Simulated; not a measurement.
# The substitutional impurity Zn_Al in AlN (P6_3mc) at charge +1, part 2 of 2

Aim: the structure, spin and electronic states of Zn_Al in AlN (P6_3mc) with charge +1. The model is a cell of 72 host atoms with 1 Al taken out and 1 Zn put in.

Plane-wave PAW DFT, r2SCAN; relaxation and single points of a defect supercell at fixed charge in a uniform background.

So far: Set-up; Relaxation, r2SCAN.

## (3) Levels and charges at this geometry

Level of this step: plane-wave PAW DFT, r2SCAN; single point of a charged defect supercell on the structure relaxed with r2SCAN; PAW set soft_1.

The relaxed structure is kept and the sampling changed to a 2×2×2 shifted mesh. This run also reports how far each state near the gap is spread.

The sampling is now a 2×2×2 shifted mesh.

Input file qp1.point/input.yaml:

```yaml
crystal:
  checkpoint: "../qp1.relax.run"
  host: checkpoint
total_charge: 1
basis:
  ecutwfc: 500
  xc_grid: 2
hamiltonian:
  xc: r2scan
  pseudopotentials: { kind: paw, paw: { folder: soft_1 } }
kpoints:
  mp_grid: { grid: [2, 2, 2], shift: [0.5, 0.5, 0.5] }
scf:
  occupations: { method: fermi_dirac, width: 0.01 }
  max_iter: 100
output:
  forces: true
  eigenvalues: true
  charged_corrections:
    epsilon: [4.49, 4.49, 4.72]
    static_epsilon: [8.15, 8.15, 9.65]
    defect_position: [0.444444, 0.555556, 0.499602]
  eigenstates: { localisation: true }
  populations: true
  band_densities: [{ bands: [v1, v1] }, { bands: [c1, c1] }]
  write_density: true
  write_potential: true
  volumetric_format: npy
  elf: true
checkpoint:
  read: "../qp1.relax.run"
  write: "../qp1.point.run"
  compress: false
  write_wavefunctions: false
  write_every: 100000
```

Launch:

```
$ dft run input.yaml --threads 4 --pin off --max-ram 7536MiB --backend cpu --events-out ev --progress --plain --runs-dir out
```

Numbers of over 12 decimals in the logs are rounded to 6 here.

Log:

```text
[...]
crystal.checkpoint: the structure is that of <dir>, a `relax` run, at its step 8: its result, under r2scan at a charge of 1 e; 72 atoms read, 0 with a starting moment; crystal.structure_sha256 for this input is
[...]
Crystal: 72 atoms, lattice volume = 748.907 Å³
Basis set: ecut = 500 eV, 18913 PW (Γ), exchange–correlation on 144×144×150 points (8 copies of the dense FFT grid, shifted against one another)
Bands: 220, of which v1, the nominal top of the filled ones, is band 148 counted from 1 (147 counted from 0)
Symmetry: 1 space group operations
[...]
k-points: 4 of 8 (time reversal used)
[...]
Stability of the state it starts from, as read at its close in the unpolarized treatment: not read negative (Ritz values of 1 − χ₀K, real part plus size of imaginary part, from 1.0 to 1.4, by its mixing steps under no symmetry)
[...]
SCF iter  13: F=-36212.683971 eV  HF=-36212.683971 eV  |F-HF|=2.72e-8  |Δ(HF+E_count)|=   3.13e-8  Δρ=2.27e-6  dr2=4.12e-8  dr2_τ=2.47e-9  ethr=3.38e-11  ⟨swp⟩=18.0  Hψ=7439  notcnv=0
SCF 1 converged in 13 iterations: F = -36212.683971 eV  dr2 = 4.12e-8
[...]
SCF converged after 13 iterations
Free energy (F): -36212.683971 eV
[...]
Internal energy: -36212.669449 eV  (E = F + TS)
E sigma→0 (E₀):  -36212.676710 eV
Entropy (-TS):   -0.014522 eV (-0.202 meV/atom)
Fermi energy:    6.891300 eV
[...]
--- Forces (eV/Å), atoms counted from 1 ---
  atom   1  Al     0.06048038    -0.05368294    -0.03509317
  atom   2  Al     0.20089090    -0.11615555     0.22813997
  [... 6 atoms left out ...]
  atom   9  Al     0.04057711     0.03976766    -0.18982114
  [... 1 atom left out ...]
  atom  11  N     -0.13476277    -0.02540127    -0.16135678
  [... 1 atom left out ...]
  atom  13  Al     0.12151023     0.09125341     0.13731204
  [... 19 atoms left out ...]
  atom  33  Al     0.12302601     0.02864790     0.04426897
  atom  34  Zn     0.28400881     0.02311030     0.11102988
  atom  35  N     -0.10160658     0.02209357    -0.07002989
  atom  36  N     -0.06183344     0.01584770     0.08680471
  [... 3 atoms left out ...]
  atom  40  N     -0.11124778    -0.07236457    -0.02617756
  atom  41  Al     0.02160761     0.07327299    -0.03103863
  [... 1 atom left out ...]
  atom  43  N     -0.02071783    -0.05112389    -0.14955543
  [... 29 atoms left out ...]
  max |Σ_I F_I| component: 2.06e-3 eV/Å
[...]
F Makov-Payne    = n/a  (the rows are of the electrons' constant alone; dft place-levels tells what screens the charge)
[...]
--- Band table (eV) ---
[...]
[... further k-points left out ...]
--- Löwdin populations: 72 sites ---
  site symbol       q [e]
     0     Al      1.8569
     1     Al      1.8719
  [... 6 atoms left out ...]
     8     Al      1.8754
  [... 1 atom left out ...]
    10      N      6.1146
  [... 1 atom left out ...]
    12     Al      1.8735
  [... 19 atoms left out ...]
    32     Al      1.8776
    33     Zn     10.4212
    34      N      6.0837
    35      N      6.0581
  [... 3 atoms left out ...]
    39      N      5.9925
    40     Al      1.8765
  [... 1 atom left out ...]
    42      N      6.0804
  [... 29 atoms left out ...]
  spilling = 0.008355 (of n_electrons = 296.000000)
--- Band densities, each state counted as filled ---
  window                                       electrons  max residual (eV)  cut levels
  bands: [v1, v1]                               2.000000            3.6e-10           0
  bands: [c1, c1]                               2.000000             2.0e-8           0
```

The job ended after 98 s (4 threads of Arm Neoverse V1, shared host; peak memory 4 GiB).

The column dr2 measures how far the density is from self-consistency, as an energy; F and HF (Harris–Foulkes) agree once it is small.

Under r2SCAN at a 2×2×2 shifted mesh the largest force component on this structure is 0.28 eV/Å, so it isn't at rest in these settings.

States next to the filling edge at the first k-point, on the run's own zero (eigenstates.tsv). The participation number counts the atoms that a state is spread over, of 72; bands count from 0.

| spin | band | energy (eV) | occupation | participation | largest share on | share |
| --- | --- | --- | --- | --- | --- | --- |
| both | 142 | 6.380 | 2.00 | 32.5 | N36 | 0.09 |
| both | 143 | 6.443 | 2.00 | 39.7 | N55 | 0.05 |
| both | 144 | 6.514 | 2.00 | 29.6 | N11 | 0.09 |
| both | 145 | 6.598 | 2.00 | 38.0 | N59 | 0.05 |
| both | 146 | 6.681 | 2.00 | 37.0 | N11 | 0.06 |
| both | 147 | 6.813 | 2.00 | 12.4 | N35 | 0.19 |
| both | 148 | 6.913 | 0.20 | 13.9 | N40 | 0.20 |
| both | 149 | 12.951 | 0.00 | 68.6 | Al61 | 0.02 |
| both | 150 | 12.975 | 0.00 | 67.8 | Al38 | 0.02 |
| both | 151 | 13.051 | 0.00 | 68.2 | Zn34 | 0.02 |
| both | 152 | 13.225 | 0.00 | 63.4 | Al22 | 0.03 |

Valence electrons by atom (Löwdin), nearest atoms first, with the excess over far atoms of the same element, which can also hold differences between inequivalent host sites (the log counts sites from 0):

| atom | distance from the centre (Å) | electrons | excess |
| --- | --- | --- | --- |
| Zn34 | 0.04 | 10.421 | - |
| N11 | 1.97 | 6.115 | 0.063 |
| N35 | 1.98 | 6.084 | 0.032 |
| N43 | 1.99 | 6.080 | 0.028 |
| N40 | 2.02 | 5.992 | -0.059 |
| Al13 | 3.07 | 1.873 | 0.019 |
| Al41 | 3.07 | 1.877 | 0.022 |
| Al33 | 3.07 | 1.878 | 0.023 |

Electrostatic potential energy in the ac plane at fractional y = 0.556, through the centre, with atoms of Al and N and Zn within 0.45 Å of it. With pseudopotentials it is smooth inside the atoms' cores, unlike the true potential.

Ten even steps from '_' (-40 eV) to '@' (11 eV), each cell a mean:
```
%%##%%@@####@@@@@@####@@%%**%%@@@@%%##%%@@%%**%%@@@@
@@##****##%%@@@@@@%%##****##@@@@@@@@%%******%%@@@@@@
@@@@%%%%@@@@@@@@@@@@@@%%%%@@@@@@@@@@@@@@%%@@@@@@@@@@
@@@@@@@@@@@@@@@@@@@@@@@@@@@@@@@@@@@@@@@@@@@@@@@@@@@@
@@@@@@@@@@@@%%%%%%@@@@@@@@@@@@%%%%%%@@@@@@@@@@@@%%%%
%%@@####%%@@####%%@@##++++%%%%####%%@@%%##%%@@%%####
%%**....==%%%%##%%%%==____++%%%%##%%##--__::##%%##%%
@@++____--%%@@@@@@@@==__..++@@@@@@@@##::__..##@@@@@@
@@%%++==##@@@@@@@@@@%%****%%@@@@@@@@@@**==**@@@@@@@@
@@%%####%%@@@@@@@@@@%%##%%@@@@@@@@@@@@%%##%%@@@@@@@@
%%**####**%%@@@@@@%%--..::++@@@@@@@@##########@@@@@@
####@@@@%%##@@@@@@++______::##@@@@%%**%%@@@@**%%@@@@
%%##%%@@####@@@@@@**______::%%@@@@%%##%%@@%%**%%@@@@
@@##****##%%@@@@@@%%++----##@@@@@@@@%%******%%@@@@@@
@@@@%%%%@@@@@@@@@@@@@@%%@@@@@@@@@@@@@@@@%%@@@@@@@@@@
@@@@@@@@@@@@@@@@@@@@@@@@@@@@@@@@@@@@@@@@@@@@@@@@@@@@
@@@@@@@@@@@@%%%%%%@@@@@@@@@@@@%%%%@@@@@@@@@@@@@@%%%%
%%@@####%%@@####%%@@%%####@@%%####%%@@%%##%%@@%%####
%%**....==%%%%##%%%%==....**%%%%##%%##--__--##%%##%%
@@++____--%%@@@@@@%%--____++@@@@@@@@##..__..##@@@@@@
@@%%++==##@@@@@@@@@@##==++%%@@@@@@@@@@**==**@@@@@@@@
@@%%####%%@@@@@@@@@@%%####%%@@@@@@@@@@%%##%%@@@@@@@@
%%**####**%%@@@@@@%%**####**%%@@@@@@######**##@@@@@@
####@@@@%%##@@@@@@##%%@@@@####@@@@%%**@@@@@@**%%@@@@
```
Columns run along a (9.3 Å; values clipped at the 3rd and 97th percentile), rows up along c (10.0 Å). Atoms in or near the plane, at fractional coordinates: Al at (0.11, 0.50), N at (0.11, 0.19), Al at (0.11, 0.00), N at (0.11, 0.69), Zn at (0.44, 0.50), N at (0.44, 0.19), Al at (0.44, 0.00), N at (0.45, 0.70), Al at (0.78, 0.50), N at (0.78, 0.19), Al at (0.78, 0.00), N at (0.78, 0.69).

Valence density in the ac plane at fractional y = 0.556, through the centre, with atoms of Al and N and Zn within 0.45 Å of it. It is the smooth field of the valence electrons, not physical close to the nuclei.

Ten steps, logarithmic in the rise over the least value, from '_' (0 e/Å³) to '@' (27 e/Å³), each cell a mean:
```
..________....::....________..::::....______....::::
....______....::....______....::::....______....::::
..__________......__________........__________......
____________________________________________________
____......__________........__________......________
..::----::..______..------::..____..::------::..____
::--++++==::..__..::==++++==::..__..--==++==--..____
::==++++==::..__..::==++++==::____..--++++++--..____
..--====--..______..::----::..____..::--==--::..____
__..::::....________..::::..________..::::::..______
__________________..--++==::..______________________
..________........::**@@@@==........__________......
..________........::++@@%%==..........______....::::
....______..........::----::..........______....::::
..__________......____________......__________......
____________________________________________________
____......__________......____________......________
..::----::..______..::----::..____..::------::..____
::--++++==::..__..::==++++--::..__..--==++==--..__..
::==++++==::..__..::==++++==::____..--++++++--..____
..--====--..______..--====--..____..::--==--::..____
__..::::....______....::::..________..::::::..______
____________________________________________________
..________..........________........__________......
```
Columns run along a (9.3 Å), rows up along c (10.0 Å). Atoms in or near the plane, at fractional coordinates: Al at (0.11, 0.50), N at (0.11, 0.19), Al at (0.11, 0.00), N at (0.11, 0.69), Zn at (0.44, 0.50), N at (0.44, 0.19), Al at (0.44, 0.00), N at (0.45, 0.70), Al at (0.78, 0.50), N at (0.78, 0.19), Al at (0.78, 0.00), N at (0.78, 0.69).

ELF in the ac plane at fractional y = 0.556, through the centre, with atoms of Al and N and Zn within 0.45 Å of it. It is the smooth field of the valence electrons, not physical close to the nuclei.

Ten even steps from '0' (0.00) to '9' (0.84), each cell a mean:
```
83001788871003888850005888
74003788872014788861016888
52102467641012566531013676
21111134311111234211111244
24554311134554311234543211
78889841488789731589898512
99659962699359942798489823
89438952599459832797269723
69999831268887511589998512
37998410122332200269996201
12232122111001112112221222
51010465310000146620102677
83001787410000268850005888
74003787521111368862016888
52102466521111366531013677
21111134211111133211111244
24454211134554211234543211
78889741489888721589898512
99659962699569942797489724
89438952598359832796279723
69999731379999621589998512
37998410148997310269996201
12232122212222222212221222
51000467740101577620102677
```
Columns run along a (9.3 Å), rows up along c (10.0 Å). Atoms in or near the plane, at fractional coordinates: Al at (0.11, 0.50), N at (0.11, 0.19), Al at (0.11, 0.00), N at (0.11, 0.69), Zn at (0.44, 0.50), N at (0.44, 0.19), Al at (0.44, 0.00), N at (0.45, 0.70), Al at (0.78, 0.50), N at (0.78, 0.19), Al at (0.78, 0.00), N at (0.78, 0.69).

From the caveats of place-levels on the r2SCAN run of this state at a 2×2×2 shifted mesh, each cut to its opening words:

- charge +1: it parts from the run at its places by a charge that spreads by about 2.4 Å along one vector (1.4 Å or more is wide), by its potential at epsilon [4.49, 4.49, [...]
- charge +1: the host's ions (past the first shell or, of a walk that freed a part, those that it held) aren't shown at rest: they stand up to 0.044 Å off their sites, 0.46 [...]

## (4) Outcome

| Quantity | Value |
| --- | --- |
| charge | +1 |
| total moment | none, the run has no spin polarisation |
| energy over the lowest state of this charge, uncorrected | 0.17 eV |
| energy gained in the first finished relaxation of this state as set up | 2.34 eV, from the randomly displaced start |
| largest displacement from the ideal sites | 0.12 Å |
| neighbours of Zn34 | N 1.95, N 1.98, N 1.98, N 2.05, Al 3.04, N 3.05, Al 3.05, Al 3.05, Al 3.09, Al 3.10, Al 3.11 Å |
| move of Zn34 off its site | 0.04 Å |
| states at the filling edge | filled in part |

What this shows: At charge +1 the cell relaxes by 2.34 eV from its start (a figure that depends in part on that start) in its first finished relaxation; after the last one (r2SCAN) atoms stand up to 0.12 Å from the ideal sites. place-levels (r2SCAN) holds charge +1 at 2 μB (lowest) and 0 μB (0.13 eV over the lowest), and puts (+1/0) at -0.03 eV (with band filling) above the valence top, with a gap of 4.88 eV. Another run of this charge, with another spin or start, lies 0.17 eV lower under r2SCAN at a 2×2×2 shifted mesh, a margin that sampling or further relaxation can turn. The energy fell by 2.340 eV from the randomly displaced start; against the sites as typed, N40 ends farthest off, by 0.12 Å. Under r2SCAN at a 2×2×2 shifted mesh, some levels at the filling edge are filled in part, under a smearing of 0.01 eV. Keep in mind: r2SCAN makes the gap too small and tends to spread out bound carriers; force components of up to 0.28 eV/Å remain in a run at the final settings.

[Logs are printed without paths, hosts, clocks, repeated set-up lines and the standing remarks that a program may print on its own settings, such as how far it seeks lower states.]

[Hosts, paths, dates, database ids (printed as entryN), source tags and the programs' standing remarks are cut or masked in the printed files.]

[A defect's name tells the site on which it was built; relaxed atoms can leave that site.]

[For some hosts the program warned that the k-mesh of the response run may be too coarse for force constants and the static dielectric constant; such warnings are not shown here.]
